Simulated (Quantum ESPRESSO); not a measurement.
# Grüneisen parameters and expansion of AlP (F-43m)

Which modes of AlP drive its thermal expansion?

Experimental results on record:
- heat capacity C_P per formula unit 42 J/mol/K and bulk modulus 86 GPa near room temperature (given in “High-Throughput Prediction of Finite-Temperature Properties using the Quasi-Harmonic Approximation”, 2016, arXiv:1603.06924)

Main program and level: Quantum ESPRESSO 7.5; DFT LDA, scalar-relativistic, plane waves, GBRV ultrasoft pseudopotentials.

The database entry behind the starting cell differs from later determinations by our own check (0.1 to 0.3 % short, probably kX units), so it need not match the best structure at ambient conditions.

## (1) The structure

The structure is cubic, space group F-43m (No. 216). The conventional cell has a = 5.451 Å, b = 5.451 Å, c = 5.451 Å, α = 90.00°, β = 90.00°, γ = 90.00°. Al has 4 P at 2.36 Å nearest. P has 4 Al at 2.36 Å nearest. Farther neighbours are not listed.

## (2) A first coarse run

Before spending time, one coarse run tells the gap and the pressure of the starting cell.

probe.in

```
 &control
    calculation='scf',
    prefix='x',
    outdir='./tmp',
    pseudo_dir='./pseudo',
    tprnfor=.true.,
    tstress=.true.,
    verbosity='high',
 /
 &system
    ibrav=0,
    nat=2,
    ntyp=2,
    ecutwfc=40.0,
    ecutrho=240.0,
    occupations='smearing',
    smearing='gaussian',
    degauss=0.01,
 /
 &electrons
    conv_thr=1.0d-07,
    mixing_beta=0.7,
    electron_maxstep=100,
 /
ATOMIC_SPECIES
 Al     26.9815  Al.upf
 P      30.9738  P.upf
CELL_PARAMETERS angstrom
     0.000000000    2.725500000    2.725500000
     2.725500000    0.000000000    2.725500000
     2.725500000    2.725500000    0.000000000
ATOMIC_POSITIONS crystal
 Al     0.000000000   0.000000000   0.000000000
 P      0.250000000   0.250000000   0.250000000
K_POINTS automatic
 6 6 6 0 0 0
```

Run with:

```bash
$ OMP_NUM_THREADS=1 mpirun -n 8 pw.x -nk 8 -in probe.in > probe.out
```

Output:

```text
Program PWSCF v.7.5

     This program is part of the open-source Quantum ESPRESSO suite
     for quantum simulation of materials; please cite
         "P. Giannozzi et al., J. Phys.:Condens. Matter 21 395502 (2009);
         "P. Giannozzi et al., J. Phys.:Condens. Matter 29 465901 (2017);
         "P. Giannozzi et al., J. Chem. Phys. 152 154105 (2020);
     in publications or presentations arising from this work. More details at

     Message from routine setup:
     using ibrav=0 with symmetry is DISCOURAGED, use correct ibrav instead

     G-vector sticks info
     --------------------
     sticks:   dense  smooth     PW     G-vecs:    dense   smooth      PW
     Sum         871     583    187                17153     9377    1639

     Using Slab Decomposition

     bravais-lattice index     =            0
     lattice parameter (alat)  =       7.2838  a.u.
     unit-cell volume          =     273.2531 (a.u.)^3
     number of atoms/cell      =            2
     number of atomic types    =            2
     number of electrons       =         8.00
     number of Kohn-Sham states=            8
     kinetic-energy cutoff     =      40.0000  Ry
     charge density cutoff     =     240.0000  Ry
     scf convergence threshold =      1.0E-07
     mixing beta               =       0.7000
     number of iterations used =            8  plain     mixing
     Exchange-correlation=  SLA  PZ   NOGX NOGC
                           (   1   1   0   0   0   0   0)

     celldm(1)=   7.283834  celldm(2)=   0.000000  celldm(3)=   0.000000
     celldm(4)=   0.000000  celldm(5)=   0.000000  celldm(6)=   0.000000

     crystal axes: (cart. coord. in units of alat)
               a(1) = (   0.000000   0.707107   0.707107 )
               a(2) = (   0.707107   0.000000   0.707107 )
               a(3) = (   0.707107   0.707107   0.000000 )

     reciprocal axes: (cart. coord. in units 2 pi/alat)
               b(1) = ( -0.707107  0.707107  0.707107 )
               b(2) = (  0.707107 -0.707107  0.707107 )
               b(3) = (  0.707107  0.707107 -0.707107 )

     PseudoPot. # 1 for Al read from file:
     ./pseudo/Al.upf
     Pseudo is Ultrasoft + core correction, Zval =  3.0
     Using radial grid of  893 points,  3 beta functions with:
                l(1) =   0
                l(2) =   1
                l(3) =   2
     Q(r) pseudized with  8 coefficients,  rinner =    0.900   0.900   0.900
                                                       0.900   0.900

     PseudoPot. # 2 for P  read from file:
     ./pseudo/P.upf
     Pseudo is Ultrasoft + core correction, Zval =  5.0
     Using radial grid of  903 points,  6 beta functions with:
                l(1) =   0
                l(2) =   0
                l(3) =   1
                l(4) =   1
                l(5) =   2
                l(6) =   2
     Q(r) pseudized with  8 coefficients,  rinner =    1.300   1.300   1.300
                                                       1.300   1.300

     atomic species   valence    mass     pseudopotential
     Al                3.00    26.98150     Al( 1.00)
     P                 5.00    30.97380     P ( 1.00)

     24 Sym. Ops. (no inversion) found

                                    s                        frac. trans.

      isym =  1     identity

 cryst.   s( 1) = (     1          0          0      )
                  (     0          1          0      )
                  (     0          0          1      )

 cart.    s( 1) = (  1.0000000 -0.0000000  0.0000000 )
                  ( -0.0000000  1.0000000  0.0000000 )
                  ( -0.0000000  0.0000000  1.0000000 )

      isym =  2     180 deg rotation - cart. axis [0,0,1]

 cryst.   s( 2) = (     0          1         -1      )
                  (     1          0         -1      )
                  (     0          0         -1      )

 cart.    s( 2) = ( -1.0000000  0.0000000  0.0000000 )
                  (  0.0000000 -1.0000000  0.0000000 )
                  (  0.0000000 -0.0000000  1.0000000 )

      isym =  3     180 deg rotation - cart. axis [0,1,0]

 cryst.   s( 3) = (     0         -1          1      )
                  (     0         -1          0      )
                  (     1         -1          0      )

 cart.    s( 3) = ( -1.0000000 -0.0000000 -0.0000000 )
                  (  0.0000000  1.0000000 -0.0000000 )
                  (  0.0000000  0.0000000 -1.0000000 )

      isym =  4     180 deg rotation - cart. axis [1,0,0]

 cryst.   s( 4) = (    -1          0          0      )
                  (    -1          0          1      )
                  (    -1          1          0      )

 cart.    s( 4) = (  1.0000000  0.0000000 -0.0000000 )
                  ( -0.0000000 -1.0000000 -0.0000000 )
                  ( -0.0000000 -0.0000000 -1.0000000 )

      isym =  5     120 deg rotation - cart. axis [-1,-1,-1]

 cryst.   s( 5) = (     0          0          1      )
[...]
cart.    s( 5) = (  0.0000000  1.0000000 -0.0000000 )
[...]
isym =  6     120 deg rotation - cart. axis [-1,1,1]

 cryst.   s( 6) = (     1         -1          0      )
[...]
cart.    s( 6) = ( -0.0000000 -1.0000000 -0.0000000 )
[...]
isym =  7     120 deg rotation - cart. axis [1,1,-1]

 cryst.   s( 7) = (    -1          1          0      )
[...]
cart.    s( 7) = ( -0.0000000  1.0000000  0.0000000 )
[...]
isym =  8     120 deg rotation - cart. axis [1,-1,1]

 cryst.   s( 8) = (     0          0         -1      )
[...]
cart.    s( 8) = (  0.0000000 -1.0000000  0.0000000 )
[...]
isym =  9     120 deg rotation - cart. axis [1,1,1]

 cryst.   s( 9) = (     0          1          0      )
[...]
cart.    s( 9) = ( -0.0000000  0.0000000  1.0000000 )
[...]
isym = 10     120 deg rotation - cart. axis [-1,1,-1]

 cryst.   s(10) = (    -1          0          1      )
[...]
cart.    s(10) = (  0.0000000 -0.0000000  1.0000000 )
[...]
isym = 11     120 deg rotation - cart. axis [1,-1,-1]

 cryst.   s(11) = (     1          0         -1      )
[...]
cart.    s(11) = (  0.0000000  0.0000000 -1.0000000 )
[...]
isym = 12     120 deg rotation - cart. axis [-1,-1,1]

 cryst.   s(12) = (     0         -1          0      )
[...]
cart.    s(12) = ( -0.0000000 -0.0000000 -1.0000000 )
[...]
occupation numbers
     1.0000   1.0000   1.0000   1.0000   0.0000   0.0000   0.0000   0.0000

          k = 0.1179 0.1179-0.1179 (  1173 PWs)   bands (ev):

    -6.3803   2.9649   4.6318   4.6318   8.3465   9.7699   9.7699  10.4014

     occupation numbers
     1.0000   1.0000   1.0000   1.0000   0.0000   0.0000   0.0000   0.0000

          k = 0.2357 0.2357-0.2357 (  1167 PWs)   bands (ev):

    -5.5767   0.4650   4.2516   4.2516   7.7712   9.8285   9.8285  12.6425

     occupation numbers
     1.0000   1.0000   1.0000   1.0000   0.0000   0.0000   0.0000   0.0000

          k =-0.3536-0.3536 0.3536 (  1170 PWs)   bands (ev):

    -4.9727  -0.7502   4.0991   4.0991   7.5321   9.6011   9.6011  12.9555

     occupation numbers
     1.0000   1.0000   1.0000   1.0000   0.0000   0.0000   0.0000   0.0000

          k = 0.2357 0.0000-0.0000 (  1171 PWs)   bands (ev):

    -6.2767   3.1464   4.1144   4.1144   8.3335   9.4192  10.6419  10.6419

     occupation numbers
     1.0000   1.0000   1.0000   1.0000   0.0000   0.0000   0.0000   0.0000

          k = 0.3536 0.1179-0.1179 (  1164 PWs)   bands (ev):

    -5.6259   1.2138   3.5067   3.6776   8.1456   9.7146  10.5385  11.2014

     occupation numbers
     1.0000   1.0000   1.0000   1.0000   0.0000   0.0000   0.0000   0.0000

          k =-0.2357-0.4714 0.4714 (  1165 PWs)   bands (ev):

    -4.8519  -0.3876   2.8275   3.6525   8.0644   9.8395  10.7229  12.1602

     occupation numbers
     1.0000   1.0000   1.0000   1.0000   0.0000   0.0000   0.0000   0.0000

          k =-0.1179-0.3536 0.3536 (  1166 PWs)   bands (ev):

    -5.0705   0.0175   2.5969   4.0373   8.4880   9.8750  10.4324  12.4652

     occupation numbers
     1.0000   1.0000   1.0000   1.0000   0.0000   0.0000   0.0000   0.0000

          k = 0.0000-0.2357 0.2357 (  1175 PWs)   bands (ev):

[...]
occupation numbers
[...]
k = 0.4714 0.0000-0.0000 (  1174 PWs)   bands (ev):

[...]
occupation numbers
[...]
k =-0.1179-0.5893 0.5893 (  1169 PWs)   bands (ev):

[...]
occupation numbers
[...]
k =-0.0000-0.4714 0.4714 (  1141 PWs)   bands (ev):

[...]
occupation numbers
[...]
k =-0.7071 0.0000 0.0000 (  1162 PWs)   bands (ev):

    -4.2955  -0.5157   2.7304   2.7304   6.3118   7.1962  15.7607  15.7612

     occupation numbers
     1.0000   1.0000   1.0000   1.0000   0.0000   0.0000   0.0000   0.0000

          k =-0.2357-0.4714 0.7071 (  1173 PWs)   bands (ev):

    -4.9384   0.3862   2.1382   3.2461   8.6222   9.5904  10.2544  12.9838

     occupation numbers
     1.0000   1.0000   1.0000   1.0000   0.0000   0.0000   0.0000   0.0000

          k =-0.1179-0.3536 0.5893 (  1164 PWs)   bands (ev):

    -4.4629  -0.1972   1.6777   2.8442   8.8241   9.7192  11.6476  12.4186

     occupation numbers
     1.0000   1.0000   1.0000   1.0000   0.0000   0.0000   0.0000   0.0000

          k =-0.7071 0.2357 0.0000 (  1166 PWs)   bands (ev):

    -4.2558  -0.2456   1.9031   2.1398   8.0836   9.0622  12.4109  12.7504

     occupation numbers
     1.0000   1.0000   1.0000   1.0000   0.0000   0.0000   0.0000   0.0000

     the Fermi energy is     5.7167 ev

!    total energy              =     -22.29261365 Ry
     estimated scf accuracy    <       0.00000007 Ry
     smearing contrib. (-TS)   =      -0.00000000 Ry
     internal energy E=F+TS    =     -22.29261365 Ry

     The total energy is F=E-TS. E is the sum of the following terms:
     one-electron contribution =       3.52190441 Ry
     hartree contribution      =       1.83544204 Ry
     xc contribution           =     -10.18124958 Ry
     ewald contribution        =     -17.46871052 Ry

     convergence has been achieved in   5 iterations

     Forces acting on atoms (cartesian axes, Ry/au):

     atom    1 type  1   force =     0.00000000   -0.00000000   -0.00000000
     atom    2 type  2   force =    -0.00000000   -0.00000000   -0.00000000
     The non-local contrib.  to forces
     atom    1 type  1   force =    -0.00000000   -0.00000000    0.00000000
     atom    2 type  2   force =     0.00000000   -0.00000000    0.00000000
     The ionic contribution  to forces
     atom    1 type  1   force =     0.00000000    0.00000000    0.00000000
     atom    2 type  2   force =    -0.00000000    0.00000000   -0.00000000
     The local contribution  to forces
     atom    1 type  1   force =    -0.00000000    0.00000000    0.00000000
     atom    2 type  2   force =     0.00000000    0.00000000    0.00000000
     The core correction contribution to forces
     atom    1 type  1   force =    -0.00000000    0.00000000    0.00000000
     atom    2 type  2   force =     0.00000000    0.00000000    0.00000000
     The Hubbard contrib.    to forces
     atom    1 type  1   force =     0.00000000    0.00000000    0.00000000
     atom    2 type  2   force =     0.00000000    0.00000000    0.00000000
     The SCF correction term to forces
     atom    1 type  1   force =    -0.00000000   -0.00000000   -0.00000000
     atom    2 type  2   force =     0.00000000    0.00000000    0.00000000

     Total force =     0.000000     Total SCF correction =     0.000000

     Computing stress (Cartesian axis) and pressure

          total   stress  (Ry/bohr**3)                   (kbar)     P=       -8.65
  -0.00005880   0.00000000   0.00000000           -8.65        0.00        0.00
   0.00000000  -0.00005880  -0.00000000            0.00       -8.65       -0.00
   0.00000000  -0.00000000  -0.00005880            0.00       -0.00       -8.65

     kinetic stress (kbar)   2418.64      0.00      0.00
                                0.00   2418.64      0.00
                               -0.00     -0.00   2418.64

     local   stress (kbar)   -844.00      0.00      0.00
                                0.00   -844.00      0.00
                                0.00      0.00   -844.00

     nonloc. stress (kbar)   2283.95      0.00      0.00
                               -0.00   2283.95     -0.00
                                0.00     -0.00   2283.95

     hartree stress (kbar)    329.37      0.00      0.00
                                0.00    329.37      0.00
                                0.00      0.00    329.37

     exc-cor stress (kbar)   1731.69      0.00      0.00
                                0.00   1731.69      0.00
                                0.00      0.00   1731.69

     corecor stress (kbar)  -2793.55      0.00     -0.00
                                0.00  -2793.55      0.00
                               -0.00      0.00  -2793.55

     ewald   stress (kbar)  -3134.74      0.00      0.00
                                0.00  -3134.74      0.00
                                0.00      0.00  -3134.74

     hubbard stress (kbar)      0.00      0.00      0.00
                                0.00      0.00      0.00
                                0.00      0.00      0.00

     DFT-D   stress (kbar)      0.00      0.00      0.00
[...]
XDM     stress (kbar)      0.00      0.00      0.00
[...]
dft-nl  stress (kbar)      0.00      0.00      0.00
                                0.00      0.00      0.00
                                0.00      0.00      0.00

     TS-vdW  stress (kbar)      0.00      0.00      0.00
                                0.00      0.00      0.00
                                0.00      0.00      0.00

     MDB     stress (kbar)      0.00      0.00      0.00
                                0.00      0.00      0.00
                                0.00      0.00      0.00

     3D-RISM stress (kbar)      0.00      0.00      0.00
                                0.00      0.00      0.00
                                0.00      0.00      0.00

     Writing all to output data dir ./tmp/x.save/ :
     XML data file, charge density, pseudopotentials, collected wavefunctions

   JOB DONE.
```

The job ended after 1.2 s (8 MPI ranks of Arm Neoverse V2, shared host; 8.8 s of CPU time).

Numbers from this step:

| Property | Result |
| --- | --- |
| volume per atom | 20.25 Å³ |
| pressure | -0.8650 GPa |
| gap on the k-mesh | 1.430 eV |

The start is under -0.86 GPa at this level and looks like an insulator or semiconductor on this mesh.

[end of part 1 of 8]

[Logs are printed without paths, hosts, clocks, repeated set-up lines and the standing remarks that a program may print on its own settings, such as how far it seeks lower states.]

[Hosts, paths, dates, database ids (printed as entryN), source tags and the programs' standing remarks are cut or masked in the printed files.]

[A step with changed settings may run another functional than the one named; its input shows which.]

[Of the runs on displaced cells, only some may be shown.]
